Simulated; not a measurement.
## Si (model structure): convergence and level of theory in optics

Settings are changed, step by step, from a base run on Si (model structure). The structure is a model built here, which may or may not match a known phase.

Method: DFT, PBE, plane-wave PAW, default files, scalar-relativistic, independent-particle optical response without local fields.

## (1) Starting point

The cell holds 2 atoms: 2 Si. Cell: a = 3.494 Å, b = 3.494 Å, c = 23.896 Å, α = 90.0°, β = 90.0°, γ = 60.0°. All C replaced by Si in a single layer of C. Vacuum lies along c. The height across the vacuum is the one that the program set for its solve, not the one typed.

Structure file:

```cif
data_structure
_symmetry_space_group_name_H-M 'P 1'
_symmetry_Int_Tables_number 1
_cell_length_a 3.4937
_cell_length_b 3.4937
_cell_length_c 23.8960
_cell_angle_alpha 90.000
_cell_angle_beta 90.000
_cell_angle_gamma 60.000
_cell_volume 252.60
loop_
_atom_site_label
_atom_site_type_symbol
_atom_site_fract_x
_atom_site_fract_y
_atom_site_fract_z
_atom_site_occupancy
Si1 Si 0.00000 0.00000 0.33449 1
Si2 Si 0.66667 0.66667 0.33650 1
```

## (2) Relaxation

Spectra hang on bond lengths, so the cell is first brought to its minimum.

This step: DFT, PBE, plane-wave PAW, default files, scalar-relativistic, relaxation.

input.yaml

```yaml
crystal:
  lattice:
    - [3.49375, 0.0, 0.0]
    - [1.746875, 3.02567626, 0.0]
    - [0.0, 0.0, 16.03395]
  atoms:
    - { symbol: Si, position: [0.0, 0.0, 0.49850251] }
    - { symbol: Si, position: [0.66666667, 0.66666667, 0.50149749] }
  periodic: [true, true, false]
kpoints:
  mp_grid: { grid: [9, 9, 1] }
scf:
  occupations: { method: fermi_dirac, width: 0.05 }
hamiltonian:
  xc: pbe
  pseudopotentials: { kind: paw }
output:
  forces: true
  stress: true
relax:
  f_tol: 0.02
  max_steps: 50
  cell: {}
```

Run with:

```bash
> dft run input.yaml --threads 4 --pin off --max-ram 8192MiB --backend cpu --events-out ev --progress --plain --runs-dir out
```

Numbers of over 12 decimals in the logs are rounded to 6 here.

What it wrote:

```text
[...]
--- Relaxed structure (8 steps of the walk, 7 accepted, 2 SCFs on fresh bases) ---
  F+E_penalty+E_count = -1270.33722516 eV   max|allowed force component| = 6.013e-6 eV/Å   (the final SCF, on the basis selected at the relaxed cell)
  cell:  # Å, volume = 309.6489 Å³
    - [3.868178, 0.0, 0]
    - [1.934089, 3.349940, 0]
    - [0, 0, 23.896042719142]
  atoms:
    - { symbol: Si, position: [-3.5569757499831755e-17, 1.156482248386155e-18, 0.326017] }
    - { symbol: Si, position: [0.666667, 0.666667, 0.344971] }
[key lines of the parts left out:]
SCF converged after 6 iterations
Free energy (F): -1270.337225 eV
Fermi energy:    -4.597696 eV
P = ½ c Tr σ = 0.0052 N/m
```

The job ended after 4.4 s (4 threads of Arm Neoverse V2, shared host; peak memory 0.46 GiB).

With the open boundary the program solves in a cell lengthened to 23.9 Å along the normal; volumes below are of that cell.

The steps of the relaxation:

```csv
step,energy less that of the first step (eV),largest force component (eV/Å),volume (Å³)
1,0.0000,0.2731,252.60
2,-1.0687,0.2028,277.86
3,-1.4632,0.1608,301.27
4,-1.5330,0.1471,307.96
5,-1.4125,0.9788,313.46
6,-1.5429,0.0009,308.39
7,-1.5430,0.0004,309.14
8*,-1.5484,0.0005,309.14
9,-1.5484,0.0000,309.65
10*,-1.5484,0.0000,309.65
```

Relaxation steps marked * repeat the geometry before them on a plane-wave basis chosen anew for their cell, so energy and pressure can jump there. Relaxation step 5 was tried and not accepted.

Forces are held to the 12 operations that the run works with; a distortion that breaks them can't arise in this run.

```csv
cell as run,before,after,change
a (Å),3.494,3.868,+10.7 %
b (Å),3.494,3.868,+10.7 %
```

The atoms that moved most (Å, along periodic axes as changes of fractional coordinates times the final cell, across vacuum about the mean position):

```csv
atom,dx,dy,dz,length
Si1,0.000,0.000,-0.202,0.202
Si2,0.000,0.000,0.202,0.202
```

The relaxed structure:

```cif
data_structure
_symmetry_space_group_name_H-M 'P 1'
_symmetry_Int_Tables_number 1
_cell_length_a 3.8682
_cell_length_b 3.8682
_cell_length_c 23.8960
_cell_angle_alpha 90.000
_cell_angle_beta 90.000
_cell_angle_gamma 60.000
_cell_volume 309.65
loop_
_atom_site_label
_atom_site_type_symbol
_atom_site_fract_x
_atom_site_fract_y
_atom_site_fract_z
_atom_site_occupancy
Si1 Si 0.00000 0.00000 0.32602 1
Si2 Si 0.66667 0.66667 0.34497 1
```

## (3) Spectrum

The spectrum is a sum over vertical transitions between filled and empty bands at the fixed density, so many empty bands are needed.

This step: DFT, PBE, plane-wave PAW, default files, scalar-relativistic, independent-particle optical response without local fields.

input.yaml

```yaml
crystal:
  lattice:
    - [3.868177995, 0.0, 0.0]
    - [1.9340889975, 3.34994041, 0.0]
    - [0.0, 0.0, 15.45]
  atoms:
    - { symbol: Si, position: [0.0, 0.0, 0.4853421531] }
    - { symbol: Si, position: [0.6666666667, 0.6666666667, 0.5146578469] }
kpoints:
  mp_grid: { grid: [11, 11, 1] }
scf:
  occupations: { method: fermi_dirac, width: 0.1 }
hamiltonian:
  xc: pbe
  pseudopotentials: { kind: paw }
output:
  optics:
    e_range: [0, 12]
    de: 0.05
    sigma: 0.05
    drude_damping: 0.1
    nscf_kmesh: { grid: [18, 18, 1] }
    bands: { spectra_wanted_up_to: 12 }
```

What it wrote:

```text
[...]
Crystal: 2 atoms, lattice volume = 200.204 Å³
Basis set: ecut = 420 eV, 3939 PW (Γ)
Bands: 8, of which v1, the nominal top of the filled ones, is band 4 counted from 1 (3 counted from 0)
[...]
k-points: 16 of 121
[...]
SCF 1 converged in 7 iterations: F = -1270.342489 eV  dr2 = 8.24e-12
[...]
SCF converged after 7 iterations
Free energy (F): -1270.342489 eV
[...]
Fermi energy:    -2.388687 eV
[...]
(head of the table of spectra)
# intraband_term = drude
# n_periodic_directions = 2
# eps1_interband_at_0(xx yy zz xy xz yz) = 22.053762 22.053762 1.970546 0.000000 0.000000 0.000000
# eps1_interband_at_0_completed(xx yy zz) = 22.056027 22.056027 1.973216
# k_sum = mesh_cells
# eps2_relative_error = 0.0011
# drude_weight_relative_error = 0.0013
# eps1_interband_at_0_relative_error = 0.0037
# f_sum_interband_n_eff(xx yy zz) = 7.005513 7.005513 6.913613
# f_sum_interband_n_eff_momentum_only(xx yy zz) = 8.560016 8.560016 8.721173
# fermi_ev = -2.384049
# fermi_mp_grid = 18 18 1
# fermi_mp_shift = 0 0 0
# occupation_method = fermi_dirac
# smearing_width_ev = 1e-1
# drude_damping_ev = 1e-1
# drude_plasma_energy_squared_ev2(xx yy zz xy xz yz) = 0.531837 0.531837 0.000000 -0.000000 0.000000 0.000000
# drude_plasma_energy_ev(xx yy zz) = 0.729271 0.729271 0.000000
# f_sum_intraband_n_eff(xx yy zz) = 0.077221 0.077221 0.000000
# f_sum_n_eff(xx yy zz) = 7.082734 7.082734 6.913613 of n_electrons = 8.000000
```

Wall time 12 s (4 threads); peak memory 1.1 GiB.

Numbers from this step:

| Quantity | Value |
| --- | --- |
| strongest absorbance peak | 3.834 eV |
| peak absorbance | 31.16 % |
| bands summed | 41 |
| spectra valid up to | 19.41 eV |
| program's estimate of the k-sum error in Im epsilon | 0.11 % |
| electrons in the f-sum | 7.083 |

The absorbance of the free sheet, E ∥ x or y has structure finer than the step of the table below, so its rows give means over 0.25 eV, whole bins alone (the curve runs from 0.3 to 12 eV). Peaks (eV: height): 1.650: 11.4, 3.850: 30.9.

Absorbance of the free sheet, E ∥ x or y against photon energy; means over each step:

```csv
photon energy (eV),"absorbance of the free sheet, E ∥ x or y (%)"
0.50,2.25
0.75,2.75
1.00,3.39
1.25,4.54
1.50,7.43
1.75,7.67
2.00,3.50
2.25,2.16
2.50,1.51
2.75,1.11
3.00,1.04
3.25,3.22
3.50,6.22
3.75,23.2
4.00,20.6
4.25,15.2
4.50,12.3
4.75,9.98
5.00,8.09
5.25,6.72
5.50,5.75
5.75,4.94
6.00,4.37
6.25,4.20
6.50,4.02
6.75,3.00
7.00,2.54
7.25,2.31
7.50,2.12
7.75,1.82
8.00,1.71
8.25,1.59
8.50,1.42
8.75,1.21
9.00,1.09
9.25,1.12
9.50,1.06
9.75,1.13
10.00,1.03
10.25,0.988
10.50,0.847
10.75,0.696
11.00,0.690
11.25,0.777
11.50,0.789
11.75,0.867
```

## (4) Cutoff, 300 eV

The geometry of step 3 again, with the cutoff changed.

A check of the basis size.

Changes to input.yaml since step 3:

```diff
@@ -15,2 +15,4 @@
   pseudopotentials: { kind: paw }
+basis:
+  ecutwfc: 300
 output:
```

A lower cutoff is cheaper; the question is how far the property drifts.

What it wrote:

```text
Warning: basis.ecutwfc = 300 eV is below the records' recommended 420 eV, and the density's cutoff is lower with it unless basis.ecutrho_ratio is high enough to keep the records' density cutoff: compare with a run at a higher cutoff
[...]
Crystal: 2 atoms, lattice volume = 200.204 Å³
Basis set: ecut = 300 eV, 2419 PW (Γ)
Bands: 8, of which v1, the nominal top of the filled ones, is band 4 counted from 1 (3 counted from 0)
[...]
k-points: 16 of 121
[...]
SCF 1 converged in 7 iterations: F = -1270.310188 eV  dr2 = 9.25e-12
[...]
SCF converged after 7 iterations
Free energy (F): -1270.310188 eV
[...]
Fermi energy:    -2.385835 eV
[...]
(head of the table of spectra)
# intraband_term = drude
# n_periodic_directions = 2
[...]
# eps1_interband_at_0_completed(xx yy zz) = 22.073910 22.073910 1.974246
# k_sum = mesh_cells
# eps2_relative_error = 0.0012
# drude_weight_relative_error = 0.0013
# eps1_interband_at_0_relative_error = 0.0037
# f_sum_interband_n_eff(xx yy zz) = 7.017278 7.017278 6.925284
# f_sum_interband_n_eff_momentum_only(xx yy zz) = 8.559705 8.559705 8.722771
# fermi_ev = -2.381342
# fermi_mp_grid = 18 18 1
# fermi_mp_shift = 0 0 0
# occupation_method = fermi_dirac
# smearing_width_ev = 1e-1
# drude_damping_ev = 1e-1
[...]
# drude_plasma_energy_ev(xx yy zz) = 0.729641 0.729641 0.000000
# f_sum_intraband_n_eff(xx yy zz) = 0.077299 0.077299 0.000000
# f_sum_n_eff(xx yy zz) = 7.094578 7.094578 6.925284 of n_electrons = 8.000000
```

The job ended after 9 s (4 threads; peak memory 0.94 GiB; 34 s of CPU time).

Read-outs, printed or worked out from the files:

- strongest absorbance peak: 3.832 eV
- peak absorbance: 31.14 %
- spectra valid up to: 19.40 eV
- program's estimate of the k-sum error in Im epsilon: 0.12 %
- electrons in the f-sum: 7.095

The absorbance of the free sheet has structure finer than the step of the table below, so its rows give means over 0.5 eV, whole bins alone (the curve runs from 0.3 to 12 eV). Peaks (eV: height): base run 1.65: 11.4, 3.85: 30.9; cutoff, 300 eV 1.65: 11.4, 3.85: 30.8.

The runs together. The absorbance of the free sheet by photon energy; means over each step:

```csv
photon energy (eV),base run (%),"cutoff, 300 eV (%)"
1.0,3.45,3.45
1.5,7.36,7.37
2.0,3.77,3.78
2.5,1.54,1.55
3.0,1.50,1.53
3.5,8.34,8.44
4.0,21.3,21.3
4.5,12.6,12.6
5.0,8.18,8.18
5.5,5.76,5.77
6.0,4.40,4.40
6.5,3.87,3.87
7.0,2.58,2.58
7.5,2.10,2.10
8.0,1.70,1.70
8.5,1.41,1.41
9.0,1.12,1.12
9.5,1.09,1.09
10.0,1.04,1.04
10.5,0.851,0.850
11.0,0.700,0.701
11.5,0.824,0.824
```

The strongest peak stays at 3.83 eV, in 73 % of the base run's time.

## (5) Coarser mesh, 9×9×1

A change of the response mesh tests the sum over the zone.

Changes to input.yaml since step 4:

```diff
@@ -15,4 +15,2 @@
   pseudopotentials: { kind: paw }
-basis:
-  ecutwfc: 300
 output:
@@ -23,3 +21,3 @@
     drude_damping: 0.1
-    nscf_kmesh: { grid: [18, 18, 1] }
+    nscf_kmesh: { grid: [9, 9, 1] }
     bands: { spectra_wanted_up_to: 12 }
```

What it wrote:

```text
[...]
Crystal: 2 atoms, lattice volume = 200.204 Å³
Basis set: ecut = 420 eV, 3939 PW (Γ)
Bands: 8, of which v1, the nominal top of the filled ones, is band 4 counted from 1 (3 counted from 0)
[...]
k-points: 16 of 121
[...]
SCF 1 converged in 7 iterations: F = -1270.342489 eV  dr2 = 8.24e-12
[...]
SCF converged after 7 iterations
Free energy (F): -1270.342489 eV
[...]
Fermi energy:    -2.388687 eV
[...]
(head of the table of spectra)
# intraband_term = drude
# n_periodic_directions = 2
[...]
# eps1_interband_at_0_completed(xx yy zz) = 22.057701 22.057701 1.973230
# k_sum = mesh_cells
# eps2_relative_error = 0.0043
# drude_weight_relative_error = 0.0013
# eps1_interband_at_0_relative_error = 0.0037
# f_sum_interband_n_eff(xx yy zz) = 7.005205 7.005205 6.913279
# f_sum_interband_n_eff_momentum_only(xx yy zz) = 8.566009 8.566009 8.720763
# fermi_ev = -2.384076
# fermi_mp_grid = 9 9 1
# fermi_mp_shift = 0 0 0
# occupation_method = fermi_dirac
# smearing_width_ev = 1e-1
# drude_damping_ev = 1e-1
[...]
# drude_plasma_energy_ev(xx yy zz) = 0.729235 0.729235 0.000000
# f_sum_intraband_n_eff(xx yy zz) = 0.077213 0.077213 0.000000
# f_sum_n_eff(xx yy zz) = 7.082419 7.082419 6.913279 of n_electrons = 8.000000
```

The job ended after 4.9 s (4 threads; peak memory 0.89 GiB; 18 s of CPU time).

Numbers from this step:

```
strongest absorbance peak                           : 3.834 eV
peak absorbance                                     : 31.16 %
spectra valid up to                                 : 19.43 eV
program's estimate of the k-sum error in Im epsilon : 0.43 %
electrons in the f-sum                              : 7.082
```

The absorbance of the free sheet has structure finer than the step of the table below, so its rows give means over 0.5 eV, whole bins alone (the curve runs from 0.3 to 12 eV). Peaks (eV: height): base run 1.65: 11.4, 3.85: 30.9; coarser mesh, 9×9×1 1.65: 11.4, 3.85: 30.9.

The runs together. The absorbance of the free sheet by photon energy; means over each step:

```csv
photon energy (eV),base run (%),"coarser mesh, 9×9×1 (%)"
1.0,3.45,3.45
1.5,7.36,7.36
2.0,3.77,3.77
2.5,1.54,1.54
3.0,1.50,1.50
3.5,8.34,8.34
4.0,21.3,21.3
4.5,12.6,12.6
5.0,8.18,8.18
5.5,5.76,5.76
6.0,4.40,4.40
6.5,3.87,3.87
7.0,2.58,2.58
7.5,2.10,2.10
8.0,1.70,1.70
8.5,1.41,1.42
9.0,1.12,1.12
9.5,1.09,1.09
10.0,1.04,1.04
10.5,0.851,0.851
11.0,0.700,0.701
11.5,0.824,0.824
```

The strongest peak stays at 3.83 eV, in 40 % of the base run's time.

## (6) One more variant

In this try the input is made faulty on purpose, to show what that does.

Changes to input.yaml since step 5:

```diff
@@ -12,2 +12,3 @@
   occupations: { method: fermi_dirac, width: 0.1 }
+  max_iter: 60
 hamiltonian:
@@ -21,3 +22,4 @@
     drude_damping: 0.1
-    nscf_kmesh: { grid: [9, 9, 1] }
+    nscf_kmesh: { grid: [18, 18, 1] }
     bands: { spectra_wanted_up_to: 12 }
+    scheme: voigt
```

What it wrote:

```text
Error: YAML parse error: error: line 25 column 5: unknown variant `voigt`, expected one of fermi_dirac, gaussian, methfessel_paxton
  --> <input>:25:5
   |
23 |     nscf_kmesh: { grid: [18, 18, 1] }
24 |     bands: { spectra_wanted_up_to: 12 }
25 |     scheme: voigt
   |     ^ unknown variant `voigt`, expected one of fermi_dirac, gaussian, methfessel_paxton
```

It took 0.02 s on 4 threads; peak memory 0.023 GiB.

The run ended with an error.

The program's message: “Error: YAML parse error: error: line 25 column 5: unknown variant `voigt`, expected one of fermi_dirac, gaussian, methfessel_paxton”

The change that led to it: output.optics.scheme = "voigt".

The base run's input doesn't have this fault.

[end of part 1 of 2]

[Logs are printed without paths, hosts, clocks, repeated set-up lines and the standing remarks that a program may print on its own settings, such as how far it seeks lower states.]

[Hosts, paths, dates, database ids (printed as entryN), source tags and the programs' standing remarks are cut or masked in the printed files.]
